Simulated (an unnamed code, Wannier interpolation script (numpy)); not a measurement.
# Strain and the Hall conductivities of Au, part 2 of 2

How sensitive is the Hall response of Au to the lattice?

unnamed code; PBEsol, plane waves, spinors with spin–orbit coupling; Wannier interpolation.

So far. Step 7 (Interpolation on dense meshes): The model follows the run's bands within 1.5 eV of the Fermi energy to 21 meV r.m.s. and 78 meV at worst, inside the 50 and 400 meV that were set as limits. Step 7 (Interpolation on dense meshes): On the meshes from coarse to fine the spin Hall component z:xy at 300 K reads 394, 394 and 394 (hbar/e) S/cm. The last step changes it by under 1 %, so at the Fermi energy the sum has settled for this model.

The database entry behind the starting cell differs from later determinations by our own check (0.1 to 0.3 % short, probably kX units), so it need not match the best structure at ambient conditions.

## 8. SCF on spinors, the unnamed code

Level of this step: PBEsol plane-wave DFT on spinors with spin-orbit coupling, PAW potentials (unnamed code).

The cell is changed (volume strain +0.060, counted from the unstrained cell), and the chain is run anew.

The cell differs from the one that the last finished run ended in (a 2.944 → 2.934 Å, b 2.944 → 2.934 Å, c 2.769 → 2.934 Å, α 61.9 → 60.0°, β 61.9 → 60.0°, γ 56.1 → 60.0°).

The input, input.yaml:

```yaml
crystal:
  lattice:
    - [0.0, 2.07491209, 2.07491209]
    - [2.07491209, 0.0, 2.07491209]
    - [2.07491209, 2.07491209, 0.0]
  atoms:
    - { symbol: Au, position: [0.0, 0.0, 0.0] }
kpoints:
  mp_grid: { grid: [9, 9, 9] }
  band_path:
    path:
      - [0.0, 0.0, 0.0]
      - [0.5, 0.0, 0.5]
      - [0.625, 0.25, 0.625]
      - [0.375, 0.375, 0.75]
      - [0.0, 0.0, 0.0]
      - [0.5, 0.5, 0.5]
    npoints: 15
scf:
  occupations: { method: fermi_dirac, width: 0.05 }
  n_extra_bands: 9
  max_iter: 120
hamiltonian:
  xc: pbesol
magnetization:
  noncollinear: true
  spin_orbit: true
output:
  write_bands: true
  eigenvalues: true
checkpoint:
  write: ck
```

On the command line:

```console
$ dft run input.yaml --threads 2 --pin off --max-ram 5120MiB --backend cpu --events-out ev --progress --plain --runs-dir out
```

Numbers of over 12 decimals in the logs are rounded to 6 here.

The program printed:

```text
[...]
Crystal: 1 atoms, lattice volume = 17.866 Å³
Basis set: ecut = 420 eV, 339 PW (Γ)
Bands: 28, of which v1, the nominal top of the filled ones, is band 19 counted from 1 (18 counted from 0)
Symmetry: 48 space group operations + 48 with time reversal
[...]
k-points: 35 of 729
Projection manifold: j_resolved (fully-relativistic pseudo-atomic orbitals)
[...]
k-point 0: bands = [... 15 lower, 15.3327, 16.4488, 16.4488, 16.4488, 16.4488, 33.6586, 33.6586, 36.4408, ... 5 higher]
  k-point 1: bands = [... 15 lower, 15.4033, 16.3304, 16.3304, 16.4850, 16.4850, 33.9689, 33.9689, 34.9932, ... 5 higher]
  k-point 2: bands = [... 15 lower, 15.6061, 16.2036, 16.2036, 16.7139, 16.7139, 30.8809, 30.8809, 34.7309, ... 5 higher]
  k-point 34: bands = [... 15 lower, 16.2976, 17.5343, 17.5343, 22.5109, 22.5109, 25.0656, 25.0656, 26.2762, ... 5 higher]
[key lines of the parts left out:]
SCF converged after 6 iterations
Magnetization: |M| = 0.0000 μB,  M = (+0.0000, +0.0000, +0.0000) μB
Free energy (F): -13043.857669 eV
Fermi energy:    19.184320 eV
```

Wall time 3.7 s (2 threads of Arm Neoverse V1, shared host); peak memory 0.31 GiB; 6.9 s of CPU time.

Read from the output:

```
Fermi energy : 19.18 eV
```

The run, held to time reversal, converged; its Fermi energy lies at 19.18 eV on this program's zero.

## 9. The Wannier set

The Wannier step is made anew for this run.

Trial orbitals: Au 6s, Au 6p and Au 5d (18 spinor functions). The windows are counted from the Fermi energy of the run before: outer to 36.4 eV above it, frozen to 3.0 eV.

input.yaml, the sections that differ from step 8:

```yaml
kpoints:
  mp_grid: { grid: [9, 9, 9] }
checkpoint:
  read: ck
output:
  wannier:
    kmesh: [6, 6, 6]
    projections:
      - { species: Au, l: s, shell: 6 }
      - { species: Au, l: p, shell: 6 }
      - { species: Au, l: d, shell: 5 }
    seedname: w
    disentanglement: { window: [9.6, 55.59], frozen_window: [9.6, 22.18] }
# crystal, scf, hamiltonian, magnetization: as in step 8
```

The program printed:

```text
[...]
Crystal: 1 atoms, lattice volume = 17.866 Å³
Basis set: ecut = 420 eV, 339 PW (Γ)
Bands: 28, of which v1, the nominal top of the filled ones, is band 19 counted from 1 (18 counted from 0)
Symmetry: 48 space group operations + 48 with time reversal
[...]
k-points: 35 of 729
Projection manifold: j_resolved (fully-relativistic pseudo-atomic orbitals)
[...]
k-point 0: bands = [... 15 lower, 15.3328, 16.4489, 16.4489, 16.4489, 16.4489, 33.6586, 33.6586, 36.4408, ... 5 higher]
  k-point 1: bands = [... 15 lower, 15.4034, 16.3305, 16.3305, 16.4851, 16.4851, 33.9689, 33.9689, 34.9932, ... 5 higher]
  k-point 2: bands = [... 15 lower, 15.6062, 16.2036, 16.2036, 16.7140, 16.7140, 30.8809, 30.8809, 34.7309, ... 5 higher]
  k-point 34: bands = [... 15 lower, 16.2977, 17.5343, 17.5343, 22.5109, 22.5109, 25.0656, 25.0656, 26.2762, ... 5 higher]
[key lines of the parts left out:]
SCF converged after 2 iterations
Magnetization: |M| = 0.0000 μB,  M = (+0.0000, +0.0000, +0.0000) μB
Free energy (F): -13043.857669 eV
Fermi energy:    19.184328 eV
```

The job ended after 10 s (2 threads; peak memory 0.55 GiB).

The run wrote the overlaps, projections and energies for the next step.

## 10. Berry-phase sums

The script again builds its own model from the overlaps and sums it.

The input, berry.in:

```
seed = w
model = projections
fermi_energy = 19.18432
temperature = 300
threads = 2
electrons = 11
meshes = 30 30 30  72 72 72  102 102 102
reduce_mesh = true
outer_window = 9.6 54.90
frozen_window = 9.6 22.18
subspace_iterations = 15
spread_steps = 150
start = atomic
l_leaves_out = 2  # p shells of the metals
broadening = 0.1
bands_file = bands.tsv
path = 0 0 0  0.5 0 0.5  0.625 0.25 0.625  0.375 0.375 0.75  0 0 0  0.5 0.5 0.5
check_window = 1.5
```

On the command line:

```console
$ python berry.py berry.in
```

The program printed:

```text
Wannier interpolation of Berry-phase quantities

 bands 46, functions 18, k-points 216 (6 6 6), neighbours 8
 states in the outer window: 30 to 36; frozen: 10 to 14
 subspace: Omega_I = 14.2165 A^2 after 15 iterations; least singular value of the projections 1.03e-01; spread descent 15 steps; share on the trial orbitals 0.9900
 total spread 23.3031 A^2
   n      centre (A)                     spread (A^2)
   1    0.0000    0.0000    0.0000     1.6520
   2    0.0000    0.0000    0.0000     1.6520
   3    0.0000    0.0000    0.0000     2.0494
   4    0.0000    0.0000    0.0000     2.0494
   5    0.0000    0.0000    0.0000     2.0494
   6    0.0000    0.0000    0.0000     2.0494
[...]
sums are averaged over 96 operations of the point group (48 with time reversal)
 Fermi level of the model for 11 electrons at 300 K: 19.2472 eV (+63 meV from the typed one)

 bands on the path within 1.5 eV of the Fermi level: miss against the run's own, r.m.s. 23.7 meV, largest 65 meV (116 levels)
 model ready after 7 s

 anomalous Hall conductivity at the Fermi level (S/cm)
   mesh            T = 0: yz          zx          xy    |  T: yz          zx          xy       seconds   points summed
   30   30   30          0.0         0.0         0.0  |         0.0         0.0         0.0       8.0     27000
   72   72   72          0.0         0.0         0.0  |         0.0         0.0         0.0       4.7     15552
  102  102  102          0.0         0.0         0.0  |         0.0         0.0         0.0      10.5     35640
 mesh 30 30 30: spin Hall z:xy x:yz y:zx     368.1     368.1     368.1; orbital     150.3     150.3     150.3; Nernst   0.000   0.000   0.000
 mesh 72 72 72: spin Hall z:xy x:yz y:zx     368.0     368.0     368.0; orbital     149.5     149.5     149.5; Nernst   0.000   0.000   0.000
 mesh 102 102 102: spin Hall z:xy x:yz y:zx     368.2     368.2     368.2; orbital     149.3     149.3     149.3; Nernst   0.000   0.000   0.000
 largest part removed by the averaging on the shifted mesh 30 30 30 (noise of model and mesh): ahc 0, shc 1, ohc 2

 at the Fermi level, T = 300 K: states below 11.000, density of states 0.323 /eV a cell
[...]
plasma energies xx yy zz (eV):    8.553    8.553    8.553
[...]
spin Hall conductivity ((hbar/e) S/cm); rows current, columns field
   x         0.0        0.0        0.0
             0.0        0.0      368.2
             0.0     -368.2        0.0
   y         0.0        0.0     -368.2
             0.0        0.0        0.0
           368.2        0.0        0.0
   z         0.0      368.2        0.0
          -368.2        0.0        0.0
             0.0        0.0        0.0
 orbital (atom-centred) Hall conductivity ((hbar/e) S/cm); rows current, columns field
   x         0.0        0.0        0.0
             0.0        0.0      149.3
             0.0     -149.3        0.0
   y         0.0        0.0     -149.3
             0.0        0.0        0.0
           149.3        0.0        0.0
   z         0.0      149.3        0.0
          -149.3        0.0        0.0
             0.0        0.0        0.0
[...]
done after 30 s
```

Run time: 31 s. Hardware: 2 threads; peak memory 0.33 GiB; 56 s of CPU time.

Counting electrons on the dense mesh moves the Fermi energy by +63 meV from the typed one; the mesh and smearing of the self-consistent run and the miss of the model all enter. All sums of the script use the moved value.

The model follows the run's bands within 1.5 eV of the Fermi energy to 24 meV r.m.s. and 65 meV at worst, inside the 50 and 400 meV that were set as limits.

On the meshes from coarse to fine the spin Hall component z:xy at 300 K reads 368, 368 and 368 (hbar/e) S/cm. The last step changes it by under 1 %, so at the Fermi energy the sum has settled for this model.

## 11. Side by side

```csv
run,spin Hall conductivity ((hbar/e) S/cm),"miss along the path near the Fermi energy, r.m.s. (eV)",core-minutes
unstrained,379,0.0239,1.7
axial strain +0.080,394,0.0215,2.0
volume strain +0.060,368,0.0237,1.5
```

The runs together, line z:xy. The spin Hall conductivity, z:xy by shift of the Fermi energy, zero at the neutral filling; values in (hbar/e) S/cm:

```csv
shift of the Fermi energy (eV),unstrained,axial strain +0.080,volume strain +0.060
-1.50,1344,1131,1339
-1.35,1084,1030,1065
-1.20,907,915,879
-1.05,777,764,752
-0.95,713,701,692
-0.80,632,626,616
-0.65,566,565,552
-0.50,510,516,497
-0.35,463,476,451
-0.20,423,438,412
-0.05,389,404,378
0.00,379,394,368
0.05,369,384,359
0.20,342,356,333
0.35,320,331,311
0.50,300,309,293
0.65,284,289,277
0.80,269,270,264
0.95,256,254,253
1.05,249,244,247
1.20,239,229,239
1.35,232,214,234
1.50,226,200,230
```

The three components z:xy, x:yz and y:zx, in (ħ/e) S/cm:

```csv
run,z:xy,x:yz,y:zx
unstrained,379,379,379
axial strain +0.080,394,365,367
volume strain +0.060,368,368,368
```

## 12. Results

| Quantity | Value |
| --- | --- |
| spin Hall conductivity z:xy, unstrained | 379 (hbar/e) S/cm |
| spin Hall conductivity z:xy, axial strain +0.080 | 394 (hbar/e) S/cm |
| spin Hall conductivity z:xy, volume strain +0.060 | 368 (hbar/e) S/cm |

What this shows: The component that moves most, z:xy, spans 368 to 394 (ħ/e) S/cm over the 3 runs whose values stand. The key l_leaves_out is set in some of the runs alone, so the orbital Hall values in their logs rest on different operators. Axial strain changes the main axis by the stated share at fixed volume. Only the intrinsic part is computed; wherever there are carriers, scattering adds side-jump and skew parts of either sign.

[Logs and program files are shortened in this print: banners, set-up blocks, solver, clock and traceback lines can be left out without a mark of their own.]

[Logs are printed without paths, hosts, clocks, repeated set-up lines and the standing remarks that a program may print on its own settings, such as how far it seeks lower states.]

[Hosts, paths, dates, database ids (printed as entryN), source tags and the programs' standing remarks are cut or masked in the printed files.]

[Where a cell is said to come from a database of computed structures, the database is the Materials Project.]

[Lattice constants of own cells that a recipe calls measured were typed without a cited source.]
